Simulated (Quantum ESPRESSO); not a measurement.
# SrO: band edges, effective masses and transport, part 2 of 4

Wanted: the gap, valleys, effective masses and constant-relaxation-time transport of SrO.

Quantum ESPRESSO 7.5; DFT PBE, scalar-relativistic, plane waves, PseudoDojo norm-conserving pseudopotentials, table sr-pbe-0.4.1-standard.

So far, gap on the ground-state mesh (eV): step 2 (a first look on a coarse mesh) 3.32.

The database entry behind the starting cell differs from later determinations by our own check (about 0.5 % short), so it need not match the best structure at ambient conditions.

## 3. Ground state

The self-consistent density of the unstrained cell, on which its band runs build.

The input, scf.in:

```
&CONTROL
  calculation = 'scf'
  prefix      = 'x'
  outdir      = './tmp'
  pseudo_dir  = './pseudo'
  tprnfor     = .true.
  tstress     = .true.
/
&SYSTEM
  ibrav       = 0
  nat         = 2
  ntyp        = 2
  ecutwfc     = 84.0
  occupations = 'fixed'
  nbnd        = 10
/
&ELECTRONS
  conv_thr         = 1.0d-12
  mixing_beta      = 0.7
  electron_maxstep = 100
/
ATOMIC_SPECIES
 Sr     87.6200  Sr.upf
 O      15.9990  O.upf
CELL_PARAMETERS angstrom
     0.000000000    2.566300000    2.566300000
     2.566300000    0.000000000    2.566300000
     2.566300000    2.566300000    0.000000000
ATOMIC_POSITIONS crystal
 Sr     0.500000000   0.500000000   0.500000000
 O      0.000000000   0.000000000   0.000000000
K_POINTS automatic
 8 8 8 0 0 0
```

Run with:

```console
$ OMP_NUM_THREADS=1 mpirun -n 4 pw.x -nk 4 -in scf.in > scf.out
```

The program printed:

```text
[banner, memory and clock lines left out]
Program PWSCF v.7.5

     Message from routine setup:
     using ibrav=0 with symmetry is DISCOURAGED, use correct ibrav instead

     G-vector sticks info

     bravais-lattice index     =            0
     lattice parameter (alat)  =       6.8584  a.u.
     unit-cell volume          =     228.1124 (a.u.)^3
     number of atoms/cell      =            2
     number of atomic types    =            2
     number of electrons       =        16.00
     number of Kohn-Sham states=           10
     kinetic-energy cutoff     =      84.0000  Ry
     charge density cutoff     =     336.0000  Ry
     scf convergence threshold =      1.0E-12
     mixing beta               =       0.7000
     number of iterations used =            8  plain     mixing
     Exchange-correlation= PBE
                           (   1   4   3   4   0   0   0)

     celldm(1)=   6.858376  celldm(2)=   0.000000  celldm(3)=   0.000000
     celldm(4)=   0.000000  celldm(5)=   0.000000  celldm(6)=   0.000000

     crystal axes: (cart. coord. in units of alat)
               a(1) = (   0.000000   0.707107   0.707107 )
               a(2) = (   0.707107   0.000000   0.707107 )
               a(3) = (   0.707107   0.707107   0.000000 )

     reciprocal axes: (cart. coord. in units 2 pi/alat)
               b(1) = ( -0.707107  0.707107  0.707107 )
               b(2) = (  0.707107 -0.707107  0.707107 )
               b(3) = (  0.707107  0.707107 -0.707107 )

     PseudoPot. # 1 for Sr read from file:
     ./pseudo/Sr.upf
     Pseudo is Norm-conserving + core correction, Zval = 10.0
     Using radial grid of 1834 points,  6 beta functions with:
                l(1) =   0
                l(2) =   0
                l(3) =   1
                l(4) =   1
                l(5) =   2
                l(6) =   2

     PseudoPot. # 2 for O  read from file:
     ./pseudo/O.upf
     Pseudo is Norm-conserving + core correction, Zval =  6.0
     Using radial grid of  936 points,  5 beta functions with:
                l(1) =   0
                l(2) =   0
                l(3) =   1
                l(4) =   1
                l(5) =   2

     atomic species   valence    mass     pseudopotential
     Sr               10.00    87.62000     Sr( 1.00)
     O                 6.00    15.99900     O ( 1.00)

     48 Sym. Ops., with inversion, found

   Cartesian axes

     site n.     atom                  positions (alat units)
         1        Sr     tau(   1) = (   0.7071068   0.7071068   0.7071068  )
         2        O      tau(   2) = (   0.0000000   0.0000000   0.0000000  )

     number of k points=    29
                       cart. coord. in units 2pi/alat
        k(    1) = (   0.0000000   0.0000000   0.0000000), wk =   0.0039062
        k(    2) = (   0.0883883   0.0883883  -0.0883883), wk =   0.0312500
        k(    3) = (   0.1767767   0.1767767  -0.1767767), wk =   0.0312500
        k(    4) = (   0.2651650   0.2651650  -0.2651650), wk =   0.0312500
        k(    5) = (  -0.3535534  -0.3535534   0.3535534), wk =   0.0156250
        k(    6) = (   0.1767767   0.0000000   0.0000000), wk =   0.0234375
        k(    7) = (   0.2651650   0.0883883  -0.0883883), wk =   0.0937500
        k(    8) = (   0.3535534   0.1767767  -0.1767767), wk =   0.0937500
        k(    9) = (  -0.2651650  -0.4419417   0.4419417), wk =   0.0937500
        k(   10) = (  -0.1767767  -0.3535534   0.3535534), wk =   0.0937500
        k(   11) = (  -0.0883883  -0.2651650   0.2651650), wk =   0.0937500
        k(   12) = (   0.0000000  -0.1767767   0.1767767), wk =   0.0468750
        k(   13) = (   0.3535534   0.0000000   0.0000000), wk =   0.0234375
        k(   14) = (   0.4419417   0.0883883  -0.0883883), wk =   0.0937500
        k(   15) = (  -0.1767767  -0.5303301   0.5303301), wk =   0.0937500
        k(   16) = (  -0.0883883  -0.4419417   0.4419417), wk =   0.0937500
[...]
k(   22) = (   0.3535534   0.1767767   0.0000000), wk =   0.0937500
        k(   23) = (  -0.2651650  -0.4419417   0.6187184), wk =   0.1875000
        k(   24) = (  -0.1767767  -0.3535534   0.5303301), wk =   0.0937500
        k(   25) = (  -0.1767767  -0.5303301   0.7071068), wk =   0.0937500
        k(   26) = (  -0.0883883  -0.4419417   0.6187184), wk =   0.1875000
        k(   27) = (   0.0000000  -0.3535534   0.5303301), wk =   0.0937500
        k(   28) = (  -0.7071068   0.1767767  -0.0000000), wk =   0.0468750
        k(   29) = (  -0.7071068   0.3535534   0.0000000), wk =   0.0234375

     Dense  grid:    23589 G-vectors     FFT dimensions: (  45,  45,  45)

     Initial potential from superposition of free atoms

     starting charge      15.9917, renormalised to      16.0000
     Starting wfcs are    9 randomized atomic wfcs +    1 random wfcs

     per-process dynamical memory:    24.4 Mb

     Self-consistent Calculation

     iteration #  1     ecut=    84.00 Ry     beta= 0.70
     Davidson diagonalization with overlap
     ethr =  1.00E-02,  avg # of iterations =  5.8

     total energy              =    -101.44820650 Ry
     estimated scf accuracy    <       0.63900410 Ry

     iteration #  2     ecut=    84.00 Ry     beta= 0.70
     Davidson diagonalization with overlap
     ethr =  3.99E-03,  avg # of iterations =  3.9

     total energy              =    -101.38773286 Ry
     estimated scf accuracy    <       2.05757489 Ry

     iteration #  3     ecut=    84.00 Ry     beta= 0.70
     Davidson diagonalization with overlap
     ethr =  3.99E-03,  avg # of iterations =  3.0

     total energy              =    -101.77968991 Ry
     estimated scf accuracy    <       0.01209343 Ry

     iteration #  4     ecut=    84.00 Ry     beta= 0.70
     Davidson diagonalization with overlap
     ethr =  7.56E-05,  avg # of iterations =  2.9

     total energy              =    -101.78253327 Ry
     estimated scf accuracy    <       0.00112341 Ry

     iteration #  5     ecut=    84.00 Ry     beta= 0.70
     Davidson diagonalization with overlap
     ethr =  7.02E-06,  avg # of iterations =  3.0

     total energy              =    -101.78260686 Ry
     estimated scf accuracy    <       0.00015738 Ry

     iteration #  6     ecut=    84.00 Ry     beta= 0.70
     Davidson diagonalization with overlap
     ethr =  9.84E-07,  avg # of iterations =  2.7

     total energy              =    -101.78262761 Ry
     estimated scf accuracy    <       0.00001117 Ry

     iteration #  7     ecut=    84.00 Ry     beta= 0.70
     Davidson diagonalization with overlap
     ethr =  6.98E-08,  avg # of iterations =  3.6

     total energy              =    -101.78263217 Ry
     estimated scf accuracy    <       0.00000310 Ry

     iteration #  8     ecut=    84.00 Ry     beta= 0.70
     Davidson diagonalization with overlap
     ethr =  1.93E-08,  avg # of iterations =  1.0

     total energy              =    -101.78263167 Ry
     estimated scf accuracy    <       0.00000176 Ry

     iteration #  9     ecut=    84.00 Ry     beta= 0.70
     Davidson diagonalization with overlap
     ethr =  1.10E-08,  avg # of iterations =  2.0

     total energy              =    -101.78263180 Ry
     estimated scf accuracy    <       0.00000013 Ry

     iteration # 10     ecut=    84.00 Ry     beta= 0.70
     Davidson diagonalization with overlap
     ethr =  8.33E-10,  avg # of iterations =  3.1

     total energy              =    -101.78263184 Ry
     estimated scf accuracy    <          4.7E-09 Ry

     iteration # 11     ecut=    84.00 Ry     beta= 0.70
     Davidson diagonalization with overlap
     ethr =  2.91E-11,  avg # of iterations =  2.3

     total energy              =    -101.78263184 Ry
     estimated scf accuracy    <          1.2E-11 Ry

     iteration # 12     ecut=    84.00 Ry     beta= 0.70
     Davidson diagonalization with overlap
     ethr =  1.00E-13,  avg # of iterations =  4.5

     total energy              =    -101.78263184 Ry
     estimated scf accuracy    <          1.9E-11 Ry

     iteration # 13     ecut=    84.00 Ry     beta= 0.70
     Davidson diagonalization with overlap
     ethr =  1.00E-13,  avg # of iterations =  2.0

     total energy              =    -101.78263184 Ry
     estimated scf accuracy    <          1.0E-12 Ry

     iteration # 14     ecut=    84.00 Ry     beta= 0.70
     Davidson diagonalization with overlap
     ethr =  1.00E-13,  avg # of iterations =  1.0

     End of self-consistent calculation

          k = 0.0000 0.0000 0.0000 (  2975 PWs)   bands (ev):

   -24.2056  -6.9323  -5.8334  -5.8334  -5.8334   8.0943   8.0943   8.0943
    12.1529  14.3763

          k = 0.0884 0.0884-0.0884 (  2957 PWs)   bands (ev):

   -24.1853  -7.2998  -5.8458  -5.8458  -5.5165   7.6488   7.9013   7.9013
    12.8478  14.2154

          k = 0.1768 0.1768-0.1768 (  2947 PWs)   bands (ev):

   -24.1356  -7.8765  -5.8753  -5.8753  -5.0623   6.8328   7.4837   7.4837
    14.1314  14.3906

          k = 0.2652 0.2652-0.2652 (  2959 PWs)   bands (ev):

   -24.0852  -8.3081  -5.9043  -5.9043  -4.7537   6.1869   7.1174   7.1174
    14.4641  15.8904

          k =-0.3536-0.3536 0.3536 (  2938 PWs)   bands (ev):

   -24.0641  -8.4656  -5.9161  -5.9161  -4.6471   5.9477   6.9773   6.9773
    14.7062  16.5686

          k = 0.1768 0.0000 0.0000 (  2950 PWs)   bands (ev):

   -24.1786  -7.3344  -5.8892  -5.8892  -5.4425   7.3432   8.0282   8.0282
    12.9147  15.0293

          k = 0.2652 0.0884-0.0884 (  2943 PWs)   bands (ev):

   -24.1390  -7.7129  -5.9406  -5.9197  -5.1844   6.8525   7.7195   7.8170
    13.3999  13.9307

          k = 0.3536 0.1768-0.1768 (  2952 PWs)   bands (ev):

   -24.0890  -8.1133  -5.9698  -5.9644  -4.9512   6.4728   7.2559   7.4368
    13.7570  15.2102

          k =-0.2652-0.4419 0.4419 (  2962 PWs)   bands (ev):

   -24.0581  -8.3350  -6.0277  -5.9604  -4.8121   6.2259   7.0889   7.1255
    14.4805  15.6398

          k =-0.1768-0.3536 0.3536 (  2966 PWs)   bands (ev):

   -24.0650  -8.3012  -6.0657  -5.9179  -4.8002   6.2192   7.0295   7.2751
    14.5427  15.5751

          k =-0.0884-0.2652 0.2652 (  2954 PWs)   bands (ev):

   -24.1055  -8.0302  -6.0420  -5.8665  -4.9408   6.5311   7.1885   7.6482
    14.0403  14.8406

          k = 0.0000-0.1768 0.1768 (  2956 PWs)   bands (ev):

   -24.1552  -7.6278  -5.9509  -5.8364  -5.2260   7.0929   7.5388   7.9394
    13.6308  13.9299

          k = 0.3536 0.0000 0.0000 (  2906 PWs)   bands (ev):

   -24.1138  -7.6748  -6.0223  -6.0223  -5.3227   6.7722   7.9601   7.9601
    12.5306  14.1460

          k = 0.4419 0.0884-0.0884 (  2963 PWs)   bands (ev):

   -24.0743  -7.8011  -6.1127  -6.0731  -5.3908   6.8548   7.7024   7.8079
    12.4425  15.0946

          k =-0.1768-0.5303 0.5303 (  2966 PWs)   bands (ev):

   -24.0437  -7.9648  -6.2876  -6.0649  -5.2528   6.9004   7.3703   7.4889
    13.1563  15.7746

          k =-0.0884-0.4419 0.4419 (  2968 PWs)   bands (ev):

   -24.0403  -8.0718  -6.3806  -6.0019  -5.0508   6.5960   7.2018   7.5209
    14.3083  15.1120

          k = 0.0000-0.3536 0.3536 (  2968 PWs)   bands (ev):

[...]
k = 0.5303-0.0000 0.0000 (  2958 PWs)   bands (ev):

[...]
k =-0.0884-0.6187 0.6187 (  2961 PWs)   bands (ev):

[...]
k = 0.0000-0.5303 0.5303 (  2976 PWs)   bands (ev):

[...]
k =-0.7071 0.0000 0.0000 (  2954 PWs)   bands (ev):

[...]
k = 0.3536 0.1768 0.0000 (  2962 PWs)   bands (ev):

   -24.0995  -7.9009  -6.0977  -5.9358  -5.1054   6.6500   7.4105   7.8337
    13.2006  14.7114

          k =-0.2652-0.4419 0.6187 (  2976 PWs)   bands (ev):

   -24.0595  -8.0732  -6.2055  -6.0113  -5.0336   6.5802   7.1799   7.5955
    13.7039  15.3383

          k =-0.1768-0.3536 0.5303 (  2968 PWs)   bands (ev):

   -24.0428  -8.1416  -6.2286  -6.0669  -5.0043   6.5435   7.2520   7.3331
    14.5138  14.8744

          k =-0.1768-0.5303 0.7071 (  2976 PWs)   bands (ev):

   -24.0447  -7.7409  -6.2523  -6.2414  -5.4578   7.1182   7.4963   7.8320
    12.4879  15.6983

          k =-0.0884-0.4419 0.6187 (  2970 PWs)   bands (ev):

   -24.0279  -7.7568  -6.4896  -6.2668  -5.2937   7.0084   7.5404   7.6288
    13.3106  15.3486

          k = 0.0000-0.3536 0.5303 (  2983 PWs)   bands (ev):

   -24.0341  -7.9116  -6.4481  -6.1597  -5.1375   6.7637   7.3272   7.6668
    14.3018  14.5480

          k =-0.7071 0.1768-0.0000 (  2964 PWs)   bands (ev):

   -24.0223  -7.3583  -6.7264  -6.3001  -5.6360   7.4766   7.6743   7.8542
    12.2307  16.5217

          k =-0.7071 0.3536 0.0000 (  2996 PWs)   bands (ev):

   -24.0214  -7.6113  -6.5180  -6.5180  -5.2550   6.9835   7.6854   7.6854
    14.1619  14.1619

     highest occupied, lowest unoccupied level (ev):     8.0943   11.4139

!    total energy              =    -101.78263184 Ry
     estimated scf accuracy    <          4.5E-15 Ry

     The total energy is the sum of the following terms:
     one-electron contribution =     -15.32006312 Ry
     hartree contribution      =      16.60575815 Ry
     xc contribution           =     -25.29814560 Ry
     ewald contribution        =     -77.77018127 Ry

     convergence has been achieved in  14 iterations

     Forces acting on atoms (cartesian axes, Ry/au):

     atom    1 type  1   force =     0.00000000    0.00000000   -0.00000000
     atom    2 type  2   force =     0.00000000    0.00000000    0.00000000

     Total force =     0.000000     Total SCF correction =     0.000000

     Computing stress (Cartesian axis) and pressure

          total   stress  (Ry/bohr**3)                   (kbar)     P=       30.98
   0.00021059   0.00000000   0.00000000           30.98        0.00        0.00
   0.00000000   0.00021059   0.00000000            0.00       30.98        0.00
   0.00000000   0.00000000   0.00021059            0.00        0.00       30.98

     XML data file, charge density, pseudopotentials, collected wavefunctions
```

Wall time 4.8 s (4 MPI ranks of Intel Xeon 6975P-C (Granite Rapids), shared host); peak memory 0.08 GiB.

This step gave:

```yaml
free_energy: -1384.8233 eV
pressure: 3.098 GPa
gap_on_the_ground_state_mesh: 3.320 eV
```

At this level the gap is 3.32 eV on the k-mesh of the self-consistent run, which can miss the band edges.

(Part 2 of 4 ends here.)

[Launcher and loader lines and one remark on files are left out of these logs.]

[Logs are printed without paths, hosts, clocks, repeated set-up lines and the standing remarks that a program may print on its own settings, such as how far it seeks lower states.]

[Hosts, paths, dates, database ids (printed as entryN), source tags and the programs' standing remarks are cut or masked in the printed files.]
